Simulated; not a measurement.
## Magnetic state of GdCl3 from several starts

Aim: find out whether GdCl3 carries moments, and which collinear order costs least.

Main program and level: unnamed code; PBE with U = 6 eV on Gd f; plane-wave spin-polarised DFT, collinear, PAW, self-consistent single point; PAW set soft_1.

## (1) Set-up

Symmetry: P6_3/m, No. 176, hexagonal system. Conventional cell: a = 7.363 Å, b = 7.363 Å, c = 4.105 Å, α = 90.00°, β = 90.00°, γ = 120.00°. Gd has 9 Cl at 2.82 to 2.91 Å nearest. Cl has 3 Gd at 2.82 to 2.91 Å nearest. Farther neighbours and most contacts between anions are not listed.

## (2) Order 1, typed as ferro ++

A self-consistent run from these starting moments shows which magnetic state they lead to.

All moments start parallel, the simplest order.

input.yaml

```yaml
crystal:
  lattice:
    - [7.363, 0.0, 0.0]
    - [-3.6815, 6.3765450481, 0.0]
    - [0.0, 0.0, 4.105]
  atoms:
    - { symbol: Gd, position: [0.3333333333, 0.6666666667, 0.25], spin: 7.0 }
    - { symbol: Gd, position: [0.6666666667, 0.3333333333, 0.75], spin: 7.0 }
    - { symbol: Cl, position: [0.39, 0.3027, 0.25] }
    - { symbol: Cl, position: [0.0873, 0.39, 0.75] }
    - { symbol: Cl, position: [0.6973, 0.0873, 0.25] }
    - { symbol: Cl, position: [0.61, 0.6973, 0.75] }
    - { symbol: Cl, position: [0.9127, 0.61, 0.25] }
    - { symbol: Cl, position: [0.3027, 0.9127, 0.75] }
magnetization:
  spin_polarized: true
kpoints:
  mp_grid: { grid: [6, 6, 6] }
hamiltonian:
  xc: pbe
  hubbard:
    sites: [{ species: Gd, l: f, u_eff: 6.0 }]
    projectors: ortho-atomic
  pseudopotentials: { kind: paw, paw: { folder: soft_1 } }
scf:
  occupations: { method: fermi_dirac, width: 0.05 }
  lower_state_search: "off"
checkpoint:
  write: ground.run
  compress: false
  write_wavefunctions: false
  write_every: 100000
```

On the command line:

```
dft run input.yaml --threads 4 --pin off --max-ram 15360MiB --backend cpu --events-out ev --progress --plain --runs-dir out
```

Numbers of over 12 decimals in the logs are rounded to 6 here.

Log:

```text
Engine: dft, aarch64-unknown-linux-gnu
Pseudopotentials: kind: paw
Pseudopotential: Gd, paw, valence charge 18, recommended cutoff 420 eV (normal), soft_1/Gd.paw
Pseudopotential: Cl, paw, valence charge 7, recommended cutoff 420 eV (normal), soft_1/Cl.paw
Functional definition: PBE
  parameter kappa = 0.804
  parameter beta = 0.066725
  exchange = pbe_x(kappa = kappa, mu = beta*pi^2/3)
  correlation = pbe_c(beta = beta)
Crystal: 8 atoms, lattice volume = 192.732 Å³
Basis set: ecut = 420 eV, 3781 PW (Γ)
Bands: 56, of which v1, the nominal top of the filled ones, is band 39 counted from 1 (38 counted from 0)
Symmetry: 12 space group operations
Space group: P63/m (ITA 176), of the structure as read, at distance tolerance 5.8e-5 Å
Magnetic group: BNS 176.143 (UNI 1373), of the structure as read, at distance tolerance 5.8e-5 Å
k-points: 32 of 216
Non-local potential: Gd, projectors of the file, l = 0: 3, l = 1: 2, l = 2: 2, l = 3: 3
Non-local potential: Cl, projectors of the file, l = 0: 2, l = 1: 2, l = 2: 1
PAW form: soft (Blöchl's): semilocal exchange-correlation on the pseudo side does not see the compensation charge
PAW one-centre angular grid: Gd, 590 points (default); XC on 64 Gauss nodes
PAW one-centre angular grid: Cl, 110 points (default); XC on 64 Gauss nodes
Initial density: superposition of atomic densities (chi_scale 0.1, normalization cell, long waves kept (reshape's long-wave potential 0.09 eV rms))
Starting moments: Σ|m| = 14 μB on 2 of 8 sites
Initial wavefunctions: pseudopotential atomic-orbital guess
Functional: x = pbe(κ = 0.804, μ = 0.219515), c = pbe(β = 0.066725)
SCF iter   1: F=—  HF=-25167.038937 eV  |F-HF|=—  |Δ(HF+E_count)|=         —  Δρ=4.34e-1 (↑1.69e-1 ↓4.34e-1)  dr2=9.11e2  dr2_m=3.74e1  M=3.032 μB ∫|m|=3.074 μB  β_m=0.30  ethr=3.10e-3  ⟨swp⟩=9.3  Hψ=15757  notcnv=0
preconditioner: auto → Kerker (q_TF=auto, 2.346 Å⁻¹)  [metal: Δε(μ)=0.005 eV  Ē_g=9.730 eV  σ=0.050 eV  W_gap=0.02  n_scr=44 (ndim 8)  ℏωp=22.1 eV  f_vac=0.076  D(μ)=20.07/eV (n_scr^D=268)]
spin=Collinear: Kerker preconditioning applied to the charge; magnetization (m = ρ↑ − ρ↓) channel mixes plain (no charge-response kernel on spin).
SCF iter   2: F=—  HF=-25262.416826 eV  |F-HF|=—  |Δ(HF+E_count)|=    9.54e1  Δρ=5.15e-1 (↑5.15e-1 ↓2.80e-1)  dr2=1.04e3  dr2_m=2.68e1  M=4.538 μB ∫|m|=4.538 μB  β_m=0.30  ethr=3.10e-3  ⟨swp⟩=14.6  Hψ=20727  notcnv=0  defer=533
SCF iter   3: F=—  HF=-25153.501547 eV  |F-HF|=—  |Δ(HF+E_count)|=    1.09e2  Δρ=2.58e-1 (↑1.73e-1 ↓2.58e-1)  dr2=1.25e1  dr2_m=8.15e1  M=14.000 μB ∫|m|=14.383 μB  β_m=1.00  ethr=3.10e-3  ⟨swp⟩=7.8  Hψ=14568  notcnv=0  defer=292
SCF iter   4: F=—  HF=-25135.898818 eV  |F-HF|=—  |Δ(HF+E_count)|=    1.76e1  Δρ=4.75e-2 (↑1.42e-2 ↓4.75e-2)  dr2=4.83e0  dr2_m=7.89e-1  M=14.000 μB ∫|m|=14.527 μB  β_m=1.00  ethr=3.10e-3  ⟨swp⟩=4.4  Hψ=11497  notcnv=0  defer=384
SCF iter   5: F=—  HF=-25148.253389 eV  |F-HF|=—  |Δ(HF+E_count)|=    1.24e1  Δρ=1.16e-2 (↑1.16e-2 ↓6.31e-3)  dr2=7.78e-1  dr2_m=3.43e-2  M=14.000 μB ∫|m|=14.260 μB  β_m=0.30  ethr=3.10e-3  ⟨swp⟩=5.2  Hψ=11089  notcnv=0  defer=391
Mixer restart at iter 5: flushing history
spin-set hold released at iteration 5 (site moments contracting): the magnetisation degrees of freedom join the quasi-Newton model from the next iteration; the mixer history was flushed
SCF iter   6: F=—  HF=-25154.015649 eV  |F-HF|=—  |Δ(HF+E_count)|=    5.76e0  Δρ=5.48e-3 (↑3.39e-3 ↓5.48e-3)  dr2=2.82e-1  dr2_m=9.53e-3  M=14.000 μB ∫|m|=14.405 μB  β_m=0.58  ethr=9.97e-4  ⟨swp⟩=4.6  Hψ=8511  notcnv=0  defer=392
SCF iter   7: F=—  HF=-25160.002245 eV  |F-HF|=—  |Δ(HF+E_count)|=    5.99e0  Δρ=5.94e-3 (↑4.05e-3 ↓5.94e-3)  dr2=2.56e-1  dr2_m=2.83e-3  M=14.000 μB ∫|m|=14.393 μB  β_m=0.53  ethr=3.62e-4  ⟨swp⟩=4.0  Hψ=7966  notcnv=0  defer=391
SCF iter   8: F=—  HF=-25159.831956 eV  |F-HF|=—  |Δ(HF+E_count)|=   1.70e-1  Δρ=3.31e-3 (↑1.94e-3 ↓3.31e-3)  dr2=8.95e-2  dr2_m=8.71e-3  M=14.000 μB ∫|m|=14.373 μB  β_m=0.77  ethr=3.29e-4  ⟨swp⟩=5.3  Hψ=8580  notcnv=0  defer=385
SCF iter   9: F=—  HF=-25159.831814 eV  |F-HF|=—  |Δ(HF+E_count)|=   1.42e-4  Δρ=1.09e-3 (↑1.02e-3 ↓1.09e-3)  dr2=4.91e-2  dr2_m=4.24e-4  M=14.000 μB ∫|m|=14.360 μB  β_m=0.88  ethr=1.15e-4  ⟨swp⟩=2.8  Hψ=5440  notcnv=0  defer=370
SCF iter  10: F=—  HF=-25159.831838 eV  |F-HF|=—  |Δ(HF+E_count)|=   2.40e-5  Δρ=6.17e-4 (↑5.90e-4 ↓6.17e-4)  dr2=1.29e-2  dr2_m=2.41e-4  M=14.000 μB ∫|m|=14.357 μB  β_m=0.94  ethr=6.29e-5  ⟨swp⟩=2.3  Hψ=4672  notcnv=0  defer=370
SCF iter  11: F=—  HF=-25159.834300 eV  |F-HF|=—  |Δ(HF+E_count)|=   2.46e-3  Δρ=2.29e-4 (↑1.57e-4 ↓2.29e-4)  dr2=4.96e-4  dr2_m=1.53e-5  M=14.000 μB ∫|m|=14.357 μB  β_m=0.97  ethr=1.66e-5  ⟨swp⟩=2.1  Hψ=4510  notcnv=0  defer=367
SCF iter  12: F=—  HF=-25159.834770 eV  |F-HF|=—  |Δ(HF+E_count)|=   4.70e-4  Δρ=9.45e-5 (↑6.57e-5 ↓9.45e-5)  dr2=8.79e-5  dr2_m=1.41e-6  M=14.000 μB ∫|m|=14.356 μB  β_m=0.99  ethr=6.36e-7  ⟨swp⟩=2.4  Hψ=5359  notcnv=0  defer=364
SCF iter  13: F=—  HF=-25159.834640 eV  |F-HF|=—  |Δ(HF+E_count)|=   1.30e-4  Δρ=2.49e-5 (↑2.49e-5 ↓2.49e-5)  dr2=9.83e-6  dr2_m=7.55e-9  M=14.000 μB ∫|m|=14.356 μB  β_m=0.99  ethr=1.13e-7  ⟨swp⟩=2.1  Hψ=5973  notcnv=0  defer=364
SCF iter  14: F=—  HF=-25159.834652 eV  |F-HF|=—  |Δ(HF+E_count)|=   1.14e-5  Δρ=6.13e-6 (↑6.13e-6 ↓5.28e-6)  dr2=2.44e-7  dr2_m=8.48e-9  M=14.000 μB ∫|m|=14.356 μB  β_m=1.00  ethr=1.26e-8  ⟨swp⟩=2.0  Hψ=4661  notcnv=0  defer=364
SCF iter  15: F=-25159.834652 eV  HF=-25159.834652 eV  |F-HF|=7.49e-9  |Δ(HF+E_count)|=   3.91e-7  Δρ=1.60e-6 (↑1.49e-6 ↓1.60e-6)  dr2=1.57e-8  dr2_m=1.41e-10  M=14.000 μB ∫|m|=14.356 μB  ethr=1.28e-10  ⟨swp⟩=14.5  Hψ=18636  notcnv=0
SCF 1 converged in 15 iterations: F = -25159.834652 eV  dr2 = 1.57e-8
  greatest PAW one-centre occupation: 0.997 electrons in one spin orbital (limit 2), on the Gd atom at site 1 (counted from 0), in its partial waves of l = 0
SCF converged after 15 iterations
Magnetization: 14.0000 μB (46.0000 up, 32.0000 down)
Absolute magnetization: 14.3565 μB (∫|ρ↑−ρ↓|, with the PAW one-centre terms)
Spin contamination: 0.0190 ħ² per cell (⟨S²⟩ above its minimum at these occupations)
Per-site moments (μB) at R_I (Å): [(6.993762, 1.163361), (6.993762, 1.163361), (-0.026020, 1.163361), (-0.026020, 1.163361), (-0.026020, 1.163361), (-0.026020, 1.163361), (-0.026020, 1.163361), (-0.026020, 1.163361)]
Free energy (F): -25159.834652 eV
Harris-Foulkes:  -25159.834652 eV  (|F-HF|=7.49e-9)
Internal energy: -25159.834652 eV  (E = F + TS)
E sigma→0 (E₀):  -25159.834652 eV
Fermi energy:    7.263031 eV
--- Per-component energies (eV) ---
  E_band       = -322.014013
  E_kinetic    = 1629.299141
  E_local      = -7271.374316  (includes V_loc(G=0)·N_el)
  E_nonlocal   = 1086.955446
  E_hartree    = 2937.811302
  E_xc         = -1080.854042
  E_vxc        = -1137.838737  (∫ρ·V_xc dr)
  E_hubbard    = 0.331357  (on-site DFT+U / exact-exchange correction)
  E_vhub       = -41.568644  (the Hubbard potential's part of the band-sum identity)
  E_paw        = -16971.083404  (= ΣΔE_a)
  E_vpaw       = -463.109408  (= ΣTr[D̂ρ^β])
  E_aug_tail   = 0.000664  (compensation charges beyond the density's cutoff)
  E_ewald      = -5490.920800
  E_smearing   = -0.000000  (= −TS)
  E_closure    = -0.000000  (closes the sum)
  Σ components = -25159.834652   (vs F -25159.834652, Δ=0.00e0)
Occupation matrices written to <dir>
```

Wall time 22 s (4 threads of Arm Neoverse V1, shared host); peak memory 0.95 GiB.

Site moment by atom:

```
atom  site moment (μB)
 Gd1              6.99
 Gd2              6.99
 Cl3             -0.03
 Cl4             -0.03
 Cl5             -0.03
 Cl6             -0.03
 Cl7             -0.03
 Cl8             -0.03
```

The run ends ferromagnetic, with moments up to 6.99 μB.

## (3) Run 2 (antiferro +−)

Opposed moments come next; the k mesh has the same density, so that energies compare.

Changes to input.yaml since step 2:

```diff
@@ -7,3 +7,3 @@
     - { symbol: Gd, position: [0.3333333333, 0.6666666667, 0.25], spin: 7.0 }
-    - { symbol: Gd, position: [0.6666666667, 0.3333333333, 0.75], spin: 7.0 }
+    - { symbol: Gd, position: [0.6666666667, 0.3333333333, 0.75], spin: -7.0 }
     - { symbol: Cl, position: [0.39, 0.3027, 0.25] }
```

Log:

```text
[...]
Crystal: 8 atoms, lattice volume = 192.732 Å³
Basis set: ecut = 420 eV, 3781 PW (Γ)
Bands: 56, of which v1, the nominal top of the filled ones, is band 39 counted from 1 (38 counted from 0)
Symmetry: 6 space group operations
[...]
k-points: 32 of 216 (time reversal used)
[...]
Starting moments: Σ|m| = 14 μB on 2 of 8 sites
Starting magnetic order: antiferromagnet; an inversion exchanges its spin sublattices: spin-degenerate at every k-point
[...]
SCF iter   1: F=—  HF=-25167.092491 eV  |F-HF|=—  |Δ(HF+E_count)|=         —  Δρ=3.25e-1 (↑3.25e-1 ↓3.25e-1)  dr2=8.95e2  dr2_m=3.59e1  M=0.000 μB ∫|m|=3.313 μB  β_m=0.30  ethr=3.10e-3  ⟨swp⟩=6.0  Hψ=14988  notcnv=0  defer=7
[...]
SCF iter  16: F=-25159.833087 eV  HF=-25159.833087 eV  |F-HF|=1.18e-8  |Δ(HF+E_count)|=   6.00e-8  Δρ=1.44e-6 (↑1.44e-6 ↓1.31e-6)  dr2=1.09e-8  dr2_m=3.29e-10  M=0.000 μB ∫|m|=14.299 μB  ethr=1.08e-10  ⟨swp⟩=3.0  Hψ=7008  notcnv=0
SCF 1 converged in 16 iterations: F = -25159.833087 eV  dr2 = 1.09e-8
[...]
SCF converged after 16 iterations
Magnetization: 0.0000 μB (39.0000 up, 39.0000 down)
Absolute magnetization: 14.2996 μB (∫|ρ↑−ρ↓|, with the PAW one-centre terms)
[...]
Per-site moments (μB) at R_I (Å): [(6.993110, 1.163361), (-6.993111, 1.163361), (0.00872712, 1.163361), (-0.00872714, 1.163361), (0.00872712, 1.163361), (-0.00872714, 1.163361), (0.00872712, 1.163361), (-0.00872714, 1.163361)]
Free energy (F): -25159.833087 eV
[...]
Internal energy: -25159.833087 eV  (E = F + TS)
E sigma→0 (E₀):  -25159.833087 eV
Fermi energy:    7.323729 eV
[...]
Occupation matrices written to <dir>
```

Elapsed: 38 s, on 4 threads; peak memory 0.92 GiB; 2.5 min of CPU time.

Site moment by atom:

```
atom  site moment (μB)
 Gd1              6.99
 Gd2             -6.99
 Cl3              0.01
 Cl4             -0.01
 Cl5              0.01
 Cl6             -0.01
 Cl7              0.01
 Cl8             -0.01
```

The run ends antiferromagnetic, with moments up to 6.99 μB, 0.196 meV an atom above the first run in free energy.

## (4) Ranking

Lowest of the starts tried; no proof of the ground state. Ranking, by row:

```
 typed order        final state  order kept  energy over the lowest (meV an atom)  energy (meV a magnetic atom)  largest moment (μB)  net moment (μB a cell)  atoms
    ferro ++      ferromagnetic         yes                                     0                             0                6.994                      14      8
antiferro +-  antiferromagnetic         yes                                 0.196                         0.783                6.993                       0      8
```

## (5) Results

| Item | Value |
| --- | --- |
| lowest state found | ferromagnetic (typed ferro ++) |
| largest site moment in that state | 6.99 μB |
| net moment a cell in that state | 14 μB |
| next state | antiferromagnetic, 0.783 meV a magnetic atom higher |

Of the runs that finished, the ferromagnetic state from the start «ferro ++» lies lowest, with moments up to 6.99 μB, 0.78 meV a magnetic atom below the next, an antiferromagnetic state. The two lowest states lie so close that the mesh, the functional or spin–orbit coupling could swap them. The moments on Gd change by no more than 1 % between the orders, so they keep their size.

Caveats: Only the starts of this study were tried; further patterns, canted and longer-period orders are not in the ranking. The cell is a database entry; whether it is the phase that this substance takes at low temperature was not checked, so the results belong to this structure alone. The program's own search for lower states was off in the run that this rests on. The 4f shell is half filled, so it carries no orbital moment to first order.

[Logs and program files are shortened in this print: banners, set-up blocks, solver, clock and traceback lines can be left out without a mark of their own.]

[Logs are printed without paths, hosts, clocks, repeated set-up lines and the standing remarks that a program may print on its own settings, such as how far it seeks lower states.]

[Hosts, paths, dates, database ids (printed as entryN), source tags and the programs' standing remarks are cut or masked in the printed files.]

[Where a cell is said to come from a database of computed structures, the database is the Materials Project.]
